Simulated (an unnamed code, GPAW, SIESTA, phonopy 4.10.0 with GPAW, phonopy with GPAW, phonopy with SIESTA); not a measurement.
# MgS (Niningerite): zone-centre modes from displaced atoms, part 2 of 3

Is this structure of MgS (Niningerite) stable at the zone centre, and do the programs agree?

unnamed code; DFT LDA, scalar-relativistic, plane waves, PAW (first level; the others are named where they enter).

So far, highest optical zone-centre mode (no LO-TO term) (cm⁻¹): step 5 (reference phonons by linear response) 252.

## 6. The level's own cell, GPAW LDA

A level has its own equilibrium cell, which is sought here; levels that aren't relaxed below take the first one's cell. Plane waves don't move with the atoms and converge with the cutoff; the PAW setups add fixed atomic parts.

This step: DFT LDA, scalar-relativistic, plane waves, GPAW PAW setups (GPAW 26.7.0).

relax.py reads:

```python
import os
import numpy as np
from ase.io import read, write
from gpaw import GPAW, PW, FermiDirac
from ase.constraints import FixSymmetry
from ase.optimize import BFGS
from ase.filters import FrechetCellFilter

def calculator(label):
    return GPAW(mode=PW(850), xc='LDA', kpts={'size': (8, 8, 8), 'gamma': True}, occupations=FermiDirac(0.01),
                convergence={'forces': 1e-4, 'density': 1e-7}, maxiter=200, txt=label + '.txt')

atoms = read('POSCAR')
atoms.set_constraint(FixSymmetry(atoms, symprec=1e-3))
atoms.calc = calculator('relax')
opt = BFGS(FrechetCellFilter(atoms), trajectory='relax.traj')
if not opt.run(fmax=0.002, steps=80):
    raise RuntimeError('relaxation not converged')
print('cell', atoms.cell.cellpar().round(4), 'volume per atom', round(atoms.get_volume() / len(atoms), 4))
```

POSCAR reads:

```
Mg S 
 1.0000000000000000
    -0.0000000000000000    2.5645181562028325    2.5645181562028325
     2.5645181562028325   -0.0000000000000000    2.5645181562028325
     2.5645181562028325    2.5645181562028325   -0.0000000000000000
 Mg  S  
   1   1
Direct
 -0.0000000000000000  0.0000000000000000  0.0000000000000000
  0.4999999999999999  0.4999999999999999  0.4999999999999999
```

Run with:

```bash
mpirun -n 4 gpaw python relax.py
```

The program printed:

```text
[clock times left out]
Step          Energy          fmax
BFGS:    0       -9.629103        0.005302
BFGS:    1       -9.629108        0.004307
BFGS:    2       -9.629113        0.000015
cell [ 3.6275  3.6275  3.6275 60.     60.     60.    ] volume per atom 16.8764
cell [ 3.6275  3.6275  3.6275 60.     60.     60.    ] volume per atom 16.8764
cell [ 3.6275  3.6275  3.6275 60.     60.     60.    ] volume per atom 16.8764
cell [ 3.6275  3.6275  3.6275 60.     60.     60.    ] volume per atom 16.8764
```

Little changed from the start: no atom moved by 0.005 Å and no cell edge by 0.1 %.

Numbers from this step:

| Property | Result |
| --- | --- |
| volume per atom | 16.88 Å³ |

Its volume is 0.1 % above that of the first level. The cutoff is raised for this step, since the stress converges more slowly than the forces and a low one would shrink the cell.

## 7. Displaced cells, GPAW LDA (own cell)

At the zone centre all cells move alike, so single atoms of the unit cell are moved, by 0.02 Å along the few directions that symmetry leaves unlike.

forces.py reads:

```python
import os
import numpy as np
from ase.io import read, write
from gpaw import GPAW, PW, FermiDirac
from glob import glob
from ase.parallel import parprint, world

def calculator(label):
    return GPAW(mode=PW(600), xc='LDA', kpts={'size': (8, 8, 8), 'gamma': True}, occupations=FermiDirac(0.01),
                convergence={'forces': 1e-4, 'density': 1e-7}, maxiter=200, txt=label + '.txt')

forces = []
for name in sorted(glob('POSCAR-*')):
    atoms = read(name, format='vasp')
    atoms.calc = calculator(name.replace('POSCAR', 'disp'))
    forces.append(atoms.get_forces())
    parprint(name, 'energy', round(atoms.get_potential_energy(), 6), 'eV  largest force', round(float(abs(forces[-1]).max()), 5), 'eV/A', flush=True)
if world.rank == 0:
    np.save('forces.npy', np.array(forces))
```

POSCAR reads:

```
Mg S 
 1.0000000000000000
     0.0000000000000000    2.5650358999999963    2.5650358999999971
     2.5650358999999989    0.0000000000000000    2.5650358999999980
     2.5650358999999989    2.5650358999999976    0.0000000000000000
 Mg  S  
   1   1
Direct
  0.0000000000000000  0.0000000000000000  0.0000000000000000
  0.5000000000000000  0.5000000000000000  0.5000000000000000
```

displace.py reads:

```python
import phonopy
from phonopy.interface.calculator import read_crystal_structure, write_supercells_with_displacements

cell, info = read_crystal_structure('POSCAR', interface_mode='vasp')
ph = phonopy.Phonopy(cell, supercell_matrix=[1, 1, 1], primitive_matrix='P')
ph.generate_displacements(distance=0.02)
write_supercells_with_displacements('vasp', ph.supercell, ph.supercells_with_displacements)
ph.save('phonopy_disp.yaml')
print(len(ph.supercells_with_displacements), 'displaced supercells of', len(ph.supercell), 'atoms')
```

Run with:

```bash
python displace.py
mpirun -n 4 gpaw python forces.py
```

The program printed:

```text
POSCAR-001 energy -9.62266 eV  largest force 0.04553 eV/A
POSCAR-002 energy -9.62266 eV  largest force 0.04553 eV/A
```

Worked out from the results:

```yaml
net_force_left_over_by_displaced_cell: 0, 0 eV/Å
```

The largest force component is 0.046 eV/Å. The forces are taken at 600 eV, well under the cutoff of the relaxation, so they carry a larger basis error.

## 8. Force constants by phonopy, GPAW LDA (own cell)

Forces over shifts give the constants, symmetry fills in the rest, and the drift of the forces is removed so that the acoustic modes vanish at Γ.

phonons.py reads:

```python
import numpy as np
import phonopy

ph = phonopy.load('phonopy_disp.yaml', produce_fc=False, is_nac=False)
f = np.load('forces.npy')
ph.forces = f - f.mean(axis=1, keepdims=True)
ph.produce_force_constants()
ph.symmetrize_force_constants()
ph.run_qpoints([[0, 0, 0]])
print('THz', np.round(ph.qpoints.frequencies[0], 3))
ph.set_irreps([0, 0, 0], degeneracy_tolerance=0.05)
ph.show_irreps()
```

Run with:

```bash
python phonons.py
```

The program printed:

```text
THz [0.    0.    0.    7.544 7.544 7.544]

-------------------------------
  Irreducible representations
-------------------------------
q-point: [0. 0. 0.]
Point group: m-3m
Point group at q-point: m-3m

Original rotation matrices:

     1         2         3         4         5         6
 --------  --------  --------  --------  --------  --------
  1  0  0  -1  0  0   1  1  1  -1 -1 -1   0  1  0   0 -1  0
  0  1  0   0 -1  0   0  0 -1   0  0  1   1  0  0  -1  0  0
  0  0  1   0  0 -1  -1  0  0   1  0  0  -1 -1 -1   1  1  1

     7         8         9        10        11        12
 --------  --------  --------  --------  --------  --------
  0  0 -1   0  0  1  -1 -1 -1   1  1  1   0 -1  0   0  1  0
  1  1  1  -1 -1 -1   0  0  1   0  0 -1  -1  0  0   1  0  0
  0 -1  0   0  1  0   0  1  0   0 -1  0   0  0 -1   0  0  1

    13        14        15        16        17        18
 --------  --------  --------  --------  --------  --------
  0  0  1   0  0 -1  -1  0  0   1  0  0   0  0  1   0  0 -1
 -1 -1 -1   1  1  1   0 -1  0   0  1  0   1  0  0  -1  0  0
  1  0  0  -1  0  0   1  1  1  -1 -1 -1   0  1  0   0 -1  0

    19        20        21        22        23        24
 --------  --------  --------  --------  --------  --------
 -1  0  0   1  0  0  -1 -1 -1   1  1  1   0 -1  0   0  1  0
  1  1  1  -1 -1 -1   0  1  0   0 -1  0   0  0 -1   0  0  1
  0  0 -1   0  0  1   1  0  0  -1  0  0   1  1  1  -1 -1 -1

    25        26        27        28        29        30
 --------  --------  --------  --------  --------  --------
  0  1  0   0 -1  0   0  0 -1   0  0  1   1  0  0  -1  0  0
 -1 -1 -1   1  1  1   0 -1  0   0  1  0   0  0  1   0  0 -1
  0  0  1   0  0 -1  -1  0  0   1  0  0  -1 -1 -1   1  1  1

    31        32        33        34        35        36
 --------  --------  --------  --------  --------  --------
  1  1  1  -1 -1 -1   0  1  0   0 -1  0   0  0 -1   0  0  1
[...]
37        38        39        40        41        42
 --------  --------  --------  --------  --------  --------
[...]
43        44        45        46        47        48
 --------  --------  --------  --------  --------  --------
[...]
Transformation matrix:

 0.000  0.500  0.500
 0.500 -0.000  0.500
 0.500  0.500 -0.000

Rotation matrices after transformation matrix:

     E         i        C4        S4       C4^2       sgh
 --------  --------  --------  --------  --------  --------
[...]
C4        S4       C4^2       sgh       C2        sgd
 --------  --------  --------  --------  --------  --------
[...]
C4^2       sgh       C2        sgd       C3        S6
 --------  --------  --------  --------  --------  --------
[...]
C2        sgd       C3        S6        C4        S4
 --------  --------  --------  --------  --------  --------
[...]
C3        S6        C2        sgd       C3        S6
 --------  --------  --------  --------  --------  --------
[...]
C4        S4        C3        S6        C4        S4
 --------  --------  --------  --------  --------  --------
[...]
0  1  0   0 -1  0   0  0  1   0  0 -1   0  0  1   0  0 -1
  1  0  0  -1  0  0   1  0  0  -1  0  0   0 -1  0   0  1  0

    C3        S6        C2        sgd       C3        S6
 --------  --------  --------  --------  --------  --------
  0 -1  0   0  1  0  -1  0  0   1  0  0   0 -1  0   0  1  0
  0  0  1   0  0 -1   0  0  1   0  0 -1   0  0 -1   0  0  1
 -1  0  0   1  0  0   0  1  0   0 -1  0   1  0  0  -1  0  0

    C2        sgd       C3        S6        C4        S4
 --------  --------  --------  --------  --------  --------
 -1  0  0   1  0  0   0  1  0   0 -1  0   1  0  0  -1  0  0
  0  0 -1   0  0  1   0  0 -1   0  0  1   0  0 -1   0  0  1
  0 -1  0   0  1  0  -1  0  0   1  0  0   0  1  0   0 -1  0

Character table:

  1 (  -0.000): T1u
    ( 3,   0.0) ( 3, 180.0) ( 1,   0.0) ( 1, 180.0) ( 1, 180.0) ( 1,   0.0)
    ( 1,   0.0) ( 1, 180.0) ( 1, 180.0) ( 1,   0.0) ( 1, 180.0) ( 1,   0.0)
    ( 1, 180.0) ( 1,   0.0) ( 1, 180.0) ( 1,   0.0) ( 0,   0.0) ( 0,   0.0)
    ( 1, 180.0) ( 1,   0.0) ( 0,   0.0) ( 0,   0.0) ( 1,   0.0) ( 1, 180.0)
    ( 0,   0.0) ( 0,   0.0) ( 1, 180.0) ( 1,   0.0) ( 0,   0.0) ( 0,   0.0)
    ( 1,   0.0) ( 1, 180.0) ( 0,   0.0) ( 0,   0.0) ( 1,   0.0) ( 1, 180.0)
    ( 0,   0.0) ( 0,   0.0) ( 1, 180.0) ( 1,   0.0) ( 0,   0.0) ( 0,   0.0)
    ( 1, 180.0) ( 1,   0.0) ( 0,   0.0) ( 0,   0.0) ( 1,   0.0) ( 1, 180.0)

  4 (   7.544): T1u
    ( 3,   0.0) ( 3, 180.0) ( 1,   0.0) ( 1, 180.0) ( 1, 180.0) ( 1,   0.0)
    ( 1,   0.0) ( 1, 180.0) ( 1, 180.0) ( 1,   0.0) ( 1, 180.0) ( 1,   0.0)
    ( 1, 180.0) ( 1,   0.0) ( 1, 180.0) ( 1,   0.0) ( 0,   0.0) ( 0,   0.0)
    ( 1, 180.0) ( 1,   0.0) ( 0,   0.0) ( 0,   0.0) ( 1,   0.0) ( 1, 180.0)
    ( 0,   0.0) ( 0,   0.0) ( 1, 180.0) ( 1,   0.0) ( 0,   0.0) ( 0,   0.0)
    ( 1,   0.0) ( 1, 180.0) ( 0,   0.0) ( 0,   0.0) ( 1,   0.0) ( 1, 180.0)
    ( 0,   0.0) ( 0,   0.0) ( 1, 180.0) ( 1,   0.0) ( 0,   0.0) ( 0,   0.0)
    ( 1, 180.0) ( 1,   0.0) ( 0,   0.0) ( 0,   0.0) ( 1,   0.0) ( 1, 180.0)
```

Numbers from this step:

```
highest optical zone-centre mode (no LO-TO term) : 251.6 cm⁻¹
lowest optical zone-centre mode                  : 251.6 cm⁻¹
```

No LO-TO term; unit eigenvectors of the mass-weighted matrix. The modes at Γ (shares of kinetic energy by element, %):

```csv
mode,frequency (cm⁻¹),symmetry,Mg %,S %
1,0.0,T1u,43,57
2,0.0,T1u,43,57
3,0.0,T1u,43,57
4,251.6,T1u,57,43
5,251.6,T1u,57,43
6,251.6,T1u,57,43
```

The highest optical mode goes from 251.9 cm⁻¹ in the first level to 251.6 cm⁻¹, in a cell 0.1 % larger.

## 9. Side by side: unnamed-code LDA and GPAW LDA 600 (own cell)

Modes are matched by rank at each shared wavevector, so modes of unlike symmetry can be paired where their order differs.

Numbers from this step:

| Property | Result |
| --- | --- |
| root-mean-square difference | 0.28 cm⁻¹ |
| largest difference | 0.28 cm⁻¹ |

Mode numbers are those of the first run; the acoustic modes at Γ are left out. Frequencies side by side, by row:

```csv
q (reciprocal lattice),mode,unnamed-code LDA (cm⁻¹),GPAW LDA 600 (own cell) (cm⁻¹)
0 0 0,4,251.9,251.6
0 0 0,5,251.9,251.6
0 0 0,6,251.9,251.6
```

The largest difference on the solved modes is 0.28 cm⁻¹, 0.11 % of the first level's highest frequency.

## 10. Relaxing the cell, SIESTA LDA DZP

A level has its own equilibrium cell, which is sought here; levels that aren't relaxed below take the first one's cell. Strictly confined atomic orbitals (DZP) keep the basis small; forces then carry an error of the basis and a ripple from the real-space grid.

This step: DFT LDA, numerical atomic orbitals (DZP), PseudoDojo norm-conserving pseudopotentials converted to PSML (SIESTA 5.4.2).

relax.py reads:

```python
import os
import numpy as np
from ase.io import read, write
from ase.units import Rydberg
from ase.calculators.siesta import Siesta
from ase.calculators.siesta.parameters import Species
from ase.constraints import FixSymmetry
from ase.optimize import BFGS
from ase.filters import FrechetCellFilter

def calculator(label):
    return Siesta(label='siesta', directory=label, command='mpirun -n 4 siesta < PREFIX.fdf > PREFIX.out', xc='PW92', basis_set='DZP',
                  energy_shift=0.005 * Rydberg, mesh_cutoff=800 * Rydberg, spin='non-polarized', pseudo_path=os.path.abspath('pseudo'), symlink_pseudos=True,
                  species=[Species(symbol=e, basis_set='DZP', pseudopotential=e + '.psml') for e in ['Mg', 'S']],
                  fdf_arguments={'kgrid.MonkhorstPack': ['8 0 0 0.0', '0 8 0 0.0', '0 0 8 0.0'], 'SCF.DM.Tolerance': 1e-6, 'MaxSCFIterations': 200, 'SCF.MustConverge': True,
                                 'ElectronicTemperature': '0.01 eV', 'SCF.Mixer.Weight': 0.2, 'SCF.Mixer.History': 8, 'Diag.ParallelOverK': True,
                                 'Grid.CellSampling': ['0.5 0.5 0.0', '0.5 0.0 0.5', '0.0 0.5 0.5']})

atoms = read('POSCAR')
atoms.set_constraint(FixSymmetry(atoms, symprec=1e-3))
atoms.calc = calculator('relax')
opt = BFGS(FrechetCellFilter(atoms), trajectory='relax.traj')
if not opt.run(fmax=0.002, steps=80):
    raise RuntimeError('relaxation not converged')
print('cell', atoms.cell.cellpar().round(4), 'volume per atom', round(atoms.get_volume() / len(atoms), 4))
```

POSCAR reads:

```
Mg S 
 1.0000000000000000
    -0.0000000000000000    2.5645181562028325    2.5645181562028325
     2.5645181562028325   -0.0000000000000000    2.5645181562028325
     2.5645181562028325    2.5645181562028325   -0.0000000000000000
 Mg  S  
   1   1
Direct
 -0.0000000000000000  0.0000000000000000  0.0000000000000000
  0.4999999999999999  0.4999999999999999  0.4999999999999999
```

Run with:

```bash
python relax.py
```

The program printed:

```text
[clock times left out]
Step          Energy          fmax
BFGS:    0    -1916.105369        0.276170
BFGS:    1    -1916.108296        0.219199
BFGS:    2    -1916.113398        0.007305
BFGS:    3    -1916.113404        0.000388
cell [ 3.6626  3.6626  3.6626 60.     60.     60.    ] volume per atom 17.3707
```

Relaxation path:

```csv
step,energy less that of the first step (eV),volume (Å³)
1,0.0000,33.73
2,-0.0029,33.93
3,-0.0080,34.71
4,-0.0080,34.74
```

```csv
"conventional cell, symmetrised",before,after,change
a (Å),5.129,5.180,+1.0 %
b (Å),5.129,5.180,+1.0 %
c (Å),5.129,5.180,+1.0 %
volume (Å³/atom),16.87,17.37,+3.0 %
```

The relaxed structure:

```xyz
2
Lattice="0.0000 2.5898 2.5898 2.5898 0.0000 2.5898 2.5898 2.5898 0.0000" Properties=species:S:1:pos:R:3 pbc="T T T"
Mg    0.0000    0.0000    0.0000
S     2.5898    2.5898    2.5898
```

Worked out from the results:

```yaml
volume_per_atom: 17.37 Å³
```

Its volume is 3.0 % above that of the first level.

## 11. Forces on displaced atoms, SIESTA LDA DZP (own cell)

forces.py reads:

```python
import os
import numpy as np
from ase.io import read, write
from ase.units import Rydberg
from ase.calculators.siesta import Siesta
from ase.calculators.siesta.parameters import Species
from glob import glob

def calculator(label):
    return Siesta(label='siesta', directory=label, command='mpirun -n 4 siesta < PREFIX.fdf > PREFIX.out', xc='PW92', basis_set='DZP',
                  energy_shift=0.005 * Rydberg, mesh_cutoff=800 * Rydberg, spin='non-polarized', pseudo_path=os.path.abspath('pseudo'), symlink_pseudos=True,
                  species=[Species(symbol=e, basis_set='DZP', pseudopotential=e + '.psml') for e in ['Mg', 'S']],
                  fdf_arguments={'kgrid.MonkhorstPack': ['8 0 0 0.0', '0 8 0 0.0', '0 0 8 0.0'], 'SCF.DM.Tolerance': 1e-6, 'MaxSCFIterations': 200, 'SCF.MustConverge': True,
                                 'ElectronicTemperature': '0.01 eV', 'SCF.Mixer.Weight': 0.2, 'SCF.Mixer.History': 8, 'Diag.ParallelOverK': True,
                                 'Grid.CellSampling': ['0.5 0.5 0.0', '0.5 0.0 0.5', '0.0 0.5 0.5']})

forces = []
for name in sorted(glob('POSCAR-*')):
    atoms = read(name, format='vasp')
    atoms.calc = calculator(name.replace('POSCAR', 'disp'))
    forces.append(atoms.get_forces())
    print(name, 'energy', round(atoms.get_potential_energy(), 6), 'eV  largest force', round(float(abs(forces[-1]).max()), 5), 'eV/A', flush=True)
np.save('forces.npy', np.array(forces))
```

POSCAR reads:

```
Mg S 
 1.0000000000000000
     0.0000000000000000    2.5898367000000007    2.5898367000000002
     2.5898367000000002    0.0000000000000000    2.5898367000000002
     2.5898367000000002    2.5898367000000002    0.0000000000000000
 Mg  S  
   1   1
Direct
  0.0000000000000000  0.0000000000000000 -0.0000000000000000
  0.4999999999999999  0.5000000000000000  0.5000000000000000
```

displace.py is that of step 7.

Run with:

```bash
python displace.py
python forces.py
```

The program printed:

```text
POSCAR-001 energy -1916.112648 eV  largest force 0.05396 eV/A
POSCAR-002 energy -1916.112642 eV  largest force 0.054 eV/A
```

Hardware: 4 MPI ranks.

Worked out from the results:

```yaml
net_force_left_over_by_displaced_cell: 2.30e-4, 3.00e-5 eV/Å
```

The largest force component is 0.054 eV/Å.

(Continued in part 3 of 3.)

[Host names and launcher messages were left out of these logs when they were recorded.]

[Logs are printed without paths, hosts, clocks, repeated set-up lines and the standing remarks that a program may print on its own settings, such as how far it seeks lower states.]

[Hosts, paths, dates, database ids (printed as entryN), source tags and the programs' standing remarks are cut or masked in the printed files.]
